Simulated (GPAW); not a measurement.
# Core-hole calculation of the P K edge in P on a Si site in SiOs, part 2 of 3

What would an atomic-resolution core-loss or X-ray measurement see at and around this defect? System: P on a Si site in SiOs.

GPAW 26.7.0; X-ray absorption from dipole matrix elements to empty bands, plane-wave PAW PBE.

So far. Step 3 (Ground state of the crystal): The mesh shows no gap, so the system is treated as a metal and the core electron is put at the Fermi level (neutral cell).

### 5. Spectrum with XCH, P atom 10

The holes are 6.6 Å apart. In GPAW the data set carries the hole's charge, so charge=0 means a charged cell and charge=-1 a neutral one. The excited electron is kept in the cell, where it fills the lowest empty states and screens the hole. After the field has converged, empty bands are computed with the density fixed and the dipole matrix elements are summed.

The absorber has 8 Os at 2.54 Å and 6 Si at 2.95 Å (cube and octahedron, as in bcc; the defect atom itself).

xas.py reads:

```python
import numpy as np
from ase import Atoms
from ase.parallel import parprint, paropen
from gpaw import GPAW, PW, FermiDirac, Mixer, MixerDif, setup_paths
from gpaw.test import gen
setup_paths.insert(0, '.')
gen('P', name='fch1s', xcname='PBE', corehole=(1, 0, 1), write_xml=True)
from gpaw.mpi import world
world.barrier()

atoms = Atoms('Os9PSi8',
    cell=[[2.937789, 0, 5.875578],
     [-5.875578, 2.937789, 0],
     [0, -5.875578, 2.937789]],
    scaled_positions=[[0.0006074, 0.0003582, 0.9995857],
     [0.4448023, 0.2218076, 0.1105034],
     [0.3329749, 0.6670811, 0.3339406],
     [0.222142, 0.1111905, 0.5554761],
     [0.8888893, 0.444444, 0.2222219],
     [0.1115249, 0.5561633, 0.7781364],
     [0.7771707, 0.8885311, 0.4448584],
     [0.6662524, 0.3327258, 0.6663085],
     [0.5556359, 0.7776983, 0.8889692],
     [0.3888887, 0.9444445, 0.7222222],
     [0.8359755, 0.1685919, 0.8338112],
     [0.7221143, 0.6112191, 0.0554478],
     [0.6130365, 0.0560334, 0.2751357],
     [0.2773, 0.391531, 0.9463697],
     [0.5004778, 0.4973578, 0.4980747],
     [0.1647413, 0.8328556, 0.1693088],
     [0.0556635, 0.27767, 0.3889967],
     [0.9418022, 0.7202968, 0.6106334]],
    magmoms=[0.0, 0.0, 0.0, 0.0, 0.0, 0.0, 0.0, 0.0, 0.0, 0.5, 0.0, 0.0, 0.0, 0.0, 0.0, 0.0, 0.0, 0.0],
    pbc=True)
atoms.calc = calc = GPAW(legacy_gpaw=True, mode=PW(400, force_complex_dtype=True), xc='PBE', setups={9: 'fch1s'},
    kpts={'size': (3, 3, 3), 'gamma': True}, occupations=FermiDirac(0.1),
    charge=-1, mixer=MixerDif(0.05, 8, 50), maxiter=150,
    convergence={'density': 0.0001, 'eigenstates': 1e-6}, txt='scf.txt')
energy = atoms.get_potential_energy() + calc.get_reference_energy()
ef = calc.get_fermi_level()
out = dict(energy=energy, fermi=ef, forces=atoms.get_forces().tolist(), magmoms=atoms.get_magnetic_moments().tolist())
parprint(f'all-electron energy {energy:.4f} eV, Fermi level {ef:.4f} eV')
ev = np.array([[calc.get_eigenvalues(k, s) for k in range(len(calc.get_ibz_k_points()))] for s in range(calc.get_number_of_spins())])
out['homo'], out['lumo'], out['counts'] = ev[ev < ef].max(), ev[ev > ef].min(), sorted(set((ev < ef).sum((0, 2)).tolist()))
out['filled'] = (ev[:, 0] < ef).sum(1).tolist()

from ase.units import Ha
from gpaw.xas import dipole_matrix_elements
nb = int(calc.get_number_of_electrons() / 2) + 153
top, nb = nb, nb + 8 + nb // 12
nscf = calc.fixed_density(kpts={'size': (4, 4, 4), 'gamma': True}, nbands=nb,
    convergence={'bands': top, 'eigenstates': 5e-3}, maxiter=60, txt='nscf.txt')
cell = atoms.cell.array
ops = [cell.T @ U.T @ np.linalg.inv(cell.T) for U in nscf.wfs.kd.symmetry.op_scc]
E = np.arange(-6, 28, 0.1)
fwhm = np.interp(E, [4, 25], [0.9, 3.5])
Y, X, zero, highest = 0, 0, 1e9, 1e9
for spin in range(nscf.get_number_of_spins()):
    wfs = nscf.wfs
    mine = wfs.bd.get_slice()  # this rank's bands
    A = dipole_matrix_elements(wfs.setups[9])
    eps = np.zeros((wfs.kd.nibzkpts, nb))
    d = np.zeros((3, A.shape[1], wfs.kd.nibzkpts, nb), complex)
    for kpt in wfs.kpt_u:
        if kpt.s == spin and 9 in kpt.P_ani:
            eps[kpt.k, mine] = kpt.eps_n * Ha
            d[:, :, kpt.k, mine] = (kpt.weight * wfs.nspins / 2) ** 0.5 * np.inner(A, kpt.P_ani[9])
    world.sum(eps)
    world.sum(d)
    T = np.einsum('amkn,bmkn->abkn', d, d.conj()).real
    T = sum(np.einsum('ai,ijkn,bj->abkn', R, T, R) for R in ops) / len(ops)
    empty = eps > ef
    zero, highest = min(zero, eps[empty].min()), min(highest, eps[:, top - 1].min())
    lines = [(eps, T, empty)] if spin == 0 else lines + [(eps, T, empty)]
for eps, T, empty in lines:
    f = np.einsum('aakn->akn', T).reshape(3, -1)
    x = eps.ravel() - zero
    w = np.interp(x, E, fwhm) / 2.35482
    g = np.exp(-0.5 * ((E[:, None] - x) / w) ** 2) / (w * (2 * np.pi) ** 0.5)
    Y = Y + (f * empty.ravel()) @ g.T
    X = X + (f * ~empty.ravel()) @ g.T
out.update(E=E.round(2).tolist(), xas=Y.tolist(), xes=X.tolist(), zero=zero, valid=highest - zero, nk=len(eps), nb=nb)
for i in range(0, len(E), 10):
    parprint(f'{E[i]:7.2f}', *(f'{v:10.3e}' for v in Y[:, i]))
import json
with paropen('out.json', 'w') as f:
    json.dump(out, f)
```

On the command line:

```console
OMP_NUM_THREADS=1 mpirun -n 4 gpaw python xas.py
```

Numbers of over 12 decimals in the logs are rounded to 6 here.

Output:

```text
Input parameters:
  charge: -1
  convergence: {density: 0.0001,
                eigenstates: 1e-06}
  kpts: {gamma: True,
         size: (3, 3, 3)}
  maxiter: 150
  mixer: {backend: pulay,
          beta: 0.05,
          method: difference,
          nmaxold: 8,
          weight: 50}
  mode: {ecut: 400.0,
         force_complex_dtype: True,
         name: pw}
  occupations: {fixmagmom: False,
                name: fermi-dirac,
                width: 0.1}
  setups: {9: fch1s}
  xc: PBE

Initialize ...

[... PAW data sets ...]

Reference energy: -4290543.253123  # eV

Spin-polarized calculation.
Initial magnetic moment: 0.500000

[... convergence settings ...]
Symmetries present (total): 1
  [... symmetry matrices ...]

27 k-points: 3 x 3 x 3 Monkhorst-Pack grid
14 k-points in the irreducible part of the Brillouin zone
       k-points in crystal coordinates                weights
   0:     0.00000000    0.00000000    0.00000000          1/27
   1:     0.00000000    0.00000000    0.33333333          2/27
   2:     0.00000000    0.33333333   -0.33333333          2/27
   3:     0.00000000    0.33333333    0.00000000          2/27
   4:     0.00000000    0.33333333    0.33333333          2/27
   5:     0.33333333   -0.33333333   -0.33333333          2/27
   6:     0.33333333   -0.33333333    0.00000000          2/27
   7:     0.33333333   -0.33333333    0.33333333          2/27
   8:     0.33333333    0.00000000   -0.33333333          2/27
   9:     0.33333333    0.00000000    0.00000000          2/27
          ...
  13:     0.33333333    0.33333333    0.33333333          2/27

Wave functions: Plane wave expansion
  Cutoff energy: 400.000 eV
  Number of coefficients (min, max): 4135, 4159
  Pulay-stress correction: 0.000000 eV/Ang^3 (de/decut=0.000000)
  Using FFTW library
  Wavefunction extrapolation:
    Improved wavefunction reuse through dual PAW basis

Occupation numbers: Fermi-Dirac:
  width: 0.1000  # eV

Eigensolver
   Davidson(niter=2)

Densities:
  Coarse grid: 32*32*32 grid
  Fine grid: 64*64*64 grid
  Total Charge: 0.000000

Density mixing:
  Method: difference
  Backend: pulay
  Linear mixing parameter: 0.05
  old densities: 8
  Width of damping distribution: 1.1
  Damping of long wavelength oscillations: 50

[... Hamiltonian set-up ...]
Number of atoms: 18
Number of atomic orbitals: 144
Number of bands in calculation: 103
Number of valence electrons: 164
Bands to converge: occupied

... initialized

Initializing position-dependent things.

Density initialized from atomic densities
Creating initial wave functions:
  103 bands from LCAO basis set

              Os Si  Os
                   Si Si
            Os      Os
          P      Si     Si
              Os     Os
            Si Si
            Os      Os
                 Si
                  Os

Atomic positions and initial magnetic moments

Positions:
   0 Os    -0.000320   -5.872091    2.940141    ( 0.0000,  0.0000,  0.0000)
   1 Os     0.003487    0.002353    2.938106    ( 0.0000,  0.0000,  0.0000)
   2 Os    -2.941277   -0.002351    2.937467    ( 0.0000,  0.0000,  0.0000)
   3 Os    -0.000702   -2.937089    2.937084    ( 0.0000,  0.0000,  0.0000)
   4 Os     0.000004    0.000001    5.875579    ( 0.0000,  0.0000,  0.0000)
   5 Os    -2.940144   -2.938111    2.941274    ( 0.0000,  0.0000,  0.0000)
   6 Os    -2.937470   -0.003483    5.873227    ( 0.0000,  0.0000,  0.0000)
[...]
15 Si    -4.409533    1.451967    1.465344    ( 0.0000,  0.0000,  0.0000)
  16 Si    -1.467944   -1.469845    1.469845    ( 0.0000,  0.0000,  0.0000)
  17 Si    -1.465344   -1.471744    7.327544    ( 0.0000,  0.0000,  0.0000)

Unit cell:
           periodic     x           y           z      points  spacing
  1. axis:    yes    2.937789    0.000000    5.875578    32     0.1803
  2. axis:    yes   -5.875578    2.937789    0.000000    32     0.1803
[...]
iter:  24  -178.562485c  -5.68  -3.77    -0.0872
iter:  25  -178.562474c  -7.21c -4.14c   -0.0872

Converged after 25 iterations.

Dipole moment: (-2.521251, 1.120323, 0.017616) |e|*Ang

Total magnetic moment: (0.000000, 0.000000, -0.087156)
Local magnetic moments:
   0 Os ( 0.000000,  0.000000, -0.001519)
   1 Os ( 0.000000,  0.000000, -0.001519)
   2 Os ( 0.000000,  0.000000, -0.001519)
   3 Os ( 0.000000,  0.000000, -0.002496)
   4 Os ( 0.000000,  0.000000, -0.001141)
   5 Os ( 0.000000,  0.000000, -0.001519)
   6 Os ( 0.000000,  0.000000, -0.001519)
   7 Os ( 0.000000,  0.000000, -0.001519)
   8 Os ( 0.000000,  0.000000, -0.002496)
   9 P  ( 0.000000,  0.000000, -0.061841)
  10 Si ( 0.000000,  0.000000, -0.001107)
  11 Si ( 0.000000,  0.000000, -0.000544)
  12 Si ( 0.000000,  0.000000, -0.001107)
  13 Si ( 0.000000,  0.000000, -0.001107)
  14 Si ( 0.000000,  0.000000, -0.001107)
  15 Si ( 0.000000,  0.000000, -0.001107)
  16 Si ( 0.000000,  0.000000, -0.000544)
  17 Si ( 0.000000,  0.000000, -0.001107)

Energy contributions relative to reference atoms: (reference = -4290543.253123)

Kinetic:       +155.808419
Potential:     -126.975709
External:        +0.000000
XC:            -204.685695
Entropy (-ST):   -0.152452
Local:           -2.633263
SIC:             +0.000000
--------------------------
Free energy:   -178.638700
Extrapolated:  -178.562474

Spin contamination: 0.248851 electrons
Showing only first 2 kpts
                      Up                     Down
 Kpt  Band  Eigenvalues  Occupancy  Eigenvalues  Occupancy
  0    80     13.86915    0.99980     13.86806    0.99980
  0    81     13.86915    0.99980     13.86806    0.99980
  0    82     14.48787    0.90959     14.43842    0.94285
  0    83     15.42336    0.00087     15.35155    0.00178

  1    80     14.06818    0.99851     14.04531    0.99881
  1    81     14.08412    0.99825     14.08326    0.99826
  1    82     14.91797    0.12001     14.86014    0.19560
  1    83     15.10095    0.02141     15.05191    0.03450

Fermi level: 14.71874

No gap
No difference between direct/indirect transitions

Forces in eV/Ang:
  0 Os   -0.15712   -0.19166   -0.17497
  1 Os   -0.19164   -0.17497    0.15717
  2 Os    0.19164    0.17496   -0.15715
  3 Os   -0.19979    0.19980   -0.19978
  4 Os   -0.00002   -0.00000   -0.00001
  5 Os    0.17497   -0.15715   -0.19164
  6 Os    0.15715    0.19161    0.17498
[...]
15 Si   -0.08426   -0.12722   -0.03405
 16 Si    0.06862   -0.06862    0.06863
 17 Si    0.03404   -0.08426   -0.12724
Scalar-relativistic atomic PBE calculation for P (Phosphorus, Z=15)
Core hole in 1s state (1s occupation: 1.0)
450 radial gridpoints.
|------------------------------------------------|
|------------------------------------------------|
[... the atom generator's iteration count ...]

Energy contributions:
-------------------------
Kinetic:     +262.827971
XC:           -18.802338
Potential:   -506.301350
-------------------------
Total:       -262.275717

state      eigenvalue         ekin         rmax
-----------------------------------------------
1s^1.0 :   -82.638549   110.566952        0.067
2s^2.0 :    -7.880838    17.711957        0.400
2p^6.0 :    -6.208215    17.410471        0.328
3s^2.0 :    -0.985623     2.830847        1.423
3p^3.0 :    -0.622564     2.237529        1.549
-----------------------------------------------
(units: Bohr and Hartree)

Generating PAW setup
Kinetic energy of the core from tauc = 251.042791
Cutoffs:
rc(s)=1.800
rc(p)=1.800
rc(d)=1.800
rc(vbar)=1.620
rc(comp)=1.800
rc(nct)=1.800

Kinetic energy of the core states: 250.453690
Charge: 1.0
Core electrons: 9.0
Valence electrons: 5.0
Pseudo-core charge: 0.080239
Shape function alpha=3.086
Pseudo-electron charge 5.484265
state    eigenvalue         norm
--------------------------------
3s(2) :    -0.985623     1.194581
*s    :     0.014377
3p(3) :    -0.622564     1.004954
*p    :     0.377436
*d    :     0.000000
--------------------------------

Diagonalizing with gridspacing h=0.050

state   all-electron     PAW
-------------------------------
3s:      -0.985623    -0.986051
3p:      -0.622564    -0.622827
*d:                   -0.149877
*f:                   -0.018076
-------------------------------
all-electron energy -4290721.8156 eV, Fermi level 14.7187 eV
  -6.00  1.026e-60  1.027e-60  1.027e-60
  -5.00  2.500e-44  2.500e-44  2.500e-44
  -4.00  6.734e-31  6.734e-31  6.734e-31
  -3.00  2.110e-20  2.111e-20  2.111e-20
  -2.00  8.732e-13  8.732e-13  8.732e-13
  -1.00  6.083e-08  6.084e-08  6.084e-08
  -0.00  1.173e-05  1.173e-05  1.173e-05
[...]
25.00  1.013e-05  1.013e-05  1.013e-05
  26.00  9.278e-06  9.278e-06  9.278e-06
  27.00  7.851e-06  7.851e-06  7.851e-06
```

Elapsed: 5.3 min, on 4 MPI ranks of Intel Xeon 6975P-C (Granite Rapids), shared host; peak memory 1.1 GiB.

The P K spectrum, P atom 10, excited-electron core hole (neutral cell) (energy from the lowest empty level; intensity scaled to a mean of 1 over the first 20 eV):

| E (eV) | intensity |
| --- | --- |
| -2.0 | 0.00 |
| -1.0 | 0.01 |
| 0.0 | 1.49 |
| 1.0 | 2.59 |
| 2.0 | 1.47 |
| 3.0 | 1.71 |
| 4.0 | 1.75 |
| 5.0 | 1.73 |
| 6.0 | 1.26 |
| 7.0 | 0.48 |
| 8.0 | 0.52 |
| 9.0 | 0.85 |
| 10.0 | 0.90 |
| 11.0 | 0.78 |
| 12.0 | 0.77 |
| 13.0 | 0.75 |
| 14.0 | 0.69 |
| 15.0 | 0.60 |
| 16.0 | 0.54 |
| 17.0 | 0.48 |
| 18.0 | 0.39 |
| 19.0 | 0.34 |
| 20.0 | 0.34 |
| 21.0 | 0.44 |
| 22.0 | 0.64 |
| 23.0 | 0.92 |
| 24.0 | 1.19 |
| 25.0 | 1.28 |
| 26.0 | 1.18 |
| 27.0 | 0.99 |

Main maxima below 24 eV (height): 0.6 eV (3.25), 4.5 eV (1.96) and 9.6 eV (0.92). A K edge sees empty p states on the absorber.

The total-energy difference is 2141.04 eV. The functional leaves an error of a few eV in such absolute values.

### 6. Cell without a hole, the energy reference

The absorbing element, whose data set is made anew, changes for the next run, so it gets a reference energy of its own.

scf.py reads:

```python
import numpy as np
from ase import Atoms
from ase.parallel import parprint, paropen
from gpaw import GPAW, PW, FermiDirac, Mixer, MixerDif, setup_paths
from gpaw.test import gen
setup_paths.insert(0, '.')
gen('Si', name='nch1s', xcname='PBE', corehole=(1, 0, 0), write_xml=True)
from gpaw.mpi import world
world.barrier()

atoms = Atoms('Os9PSi8',
    cell=[[2.937789, 0, 5.875578],
     [-5.875578, 2.937789, 0],
     [0, -5.875578, 2.937789]],
    scaled_positions=[[0.0006074, 0.0003582, 0.9995857],
     [0.4448023, 0.2218076, 0.1105034],
     [0.3329749, 0.6670811, 0.3339406],
     [0.222142, 0.1111905, 0.5554761],
     [0.8888893, 0.444444, 0.2222219],
     [0.1115249, 0.5561633, 0.7781364],
     [0.7771707, 0.8885311, 0.4448584],
     [0.6662524, 0.3327258, 0.6663085],
     [0.5556359, 0.7776983, 0.8889692],
     [0.3888887, 0.9444445, 0.7222222],
     [0.8359755, 0.1685919, 0.8338112],
     [0.7221143, 0.6112191, 0.0554478],
     [0.6130365, 0.0560334, 0.2751357],
     [0.2773, 0.391531, 0.9463697],
     [0.5004778, 0.4973578, 0.4980747],
     [0.1647413, 0.8328556, 0.1693088],
     [0.0556635, 0.27767, 0.3889967],
     [0.9418022, 0.7202968, 0.6106334]],
    magmoms=[0.0, 0.0, 0.0, 0.0, 0.0, 0.0, 0.0, 0.0, 0.0, 0.5, 0.0, 0.0, 0.0, 0.0, 0.0, 0.0, 0.0, 0.0],
    pbc=True)
atoms.calc = calc = GPAW(legacy_gpaw=True, mode=PW(400, force_complex_dtype=True), xc='PBE', setups={10: 'nch1s'},
    kpts={'size': (3, 3, 3), 'gamma': True}, occupations=FermiDirac(0.1),
    charge=0, mixer=MixerDif(0.05, 8, 50), maxiter=150,
    convergence={'density': 0.0001, 'eigenstates': 1e-6}, txt='scf.txt')
energy = atoms.get_potential_energy() + calc.get_reference_energy()
ef = calc.get_fermi_level()
out = dict(energy=energy, fermi=ef, forces=atoms.get_forces().tolist(), magmoms=atoms.get_magnetic_moments().tolist())
parprint(f'all-electron energy {energy:.4f} eV, Fermi level {ef:.4f} eV')
ev = np.array([[calc.get_eigenvalues(k, s) for k in range(len(calc.get_ibz_k_points()))] for s in range(calc.get_number_of_spins())])
out['homo'], out['lumo'], out['counts'] = ev[ev < ef].max(), ev[ev > ef].min(), sorted(set((ev < ef).sum((0, 2)).tolist()))
out['filled'] = (ev[:, 0] < ef).sum(1).tolist()
import json
with paropen('out.json', 'w') as f:
    json.dump(out, f)
```

On the command line:

```console
OMP_NUM_THREADS=1 mpirun -n 4 gpaw python scf.py
```

Output:

```text
Input parameters:
  convergence: {density: 0.0001,
                eigenstates: 1e-06}
  kpts: {gamma: True,
         size: (3, 3, 3)}
  maxiter: 150
  mixer: {backend: pulay,
          beta: 0.05,
          method: difference,
          nmaxold: 8,
          weight: 50}
  mode: {ecut: 400.0,
         force_complex_dtype: True,
         name: pw}
  occupations: {fixmagmom: False,
                name: fermi-dirac,
[...]
3s(2) :    -0.397334     1.109262
*s    :     0.602666
3p(2) :    -0.149969     1.005769
*p    :     0.850031
*d    :     0.000000
--------------------------------

Diagonalizing with gridspacing h=0.050

state   all-electron     PAW
-------------------------------
3s:      -0.397334    -0.397486
3p:      -0.149969    -0.150100
*d:                    0.031888
*f:                    0.068154
-------------------------------
all-electron energy -4292862.8525 eV, Fermi level 14.6864 eV
[key lines of the parts left out:]
Converged after 18 iterations.
Dipole moment: (-1.609944, 0.694518, 0.003325) |e|*Ang
Free energy:   -153.614750
Fermi level: 14.68644
```

Run time: 73 s. Hardware: 4 MPI ranks; peak memory 0.65 GiB.

Reference energy: -4292862.853 eV with the cores included.

[end of part 2 of 3]

[Banner, clock and machine lines of the logs are left out without a mark of their own.]

[Logs are printed without paths, hosts, clocks, repeated set-up lines and the standing remarks that a program may print on its own settings, such as how far it seeks lower states.]

[Hosts, paths, dates, database ids (printed as entryN), source tags and the programs' standing remarks are cut or masked in the printed files.]

[Lists of maxima count a maximum above −3 eV only where it reaches 4 % of the highest in the window and stands out from its surroundings by 2 % of it (1.5 % where it reaches 55 %); shoulders and weaker maxima are passed over, and of the rest the first, up to two pre-edge ones and the few strongest are named.]
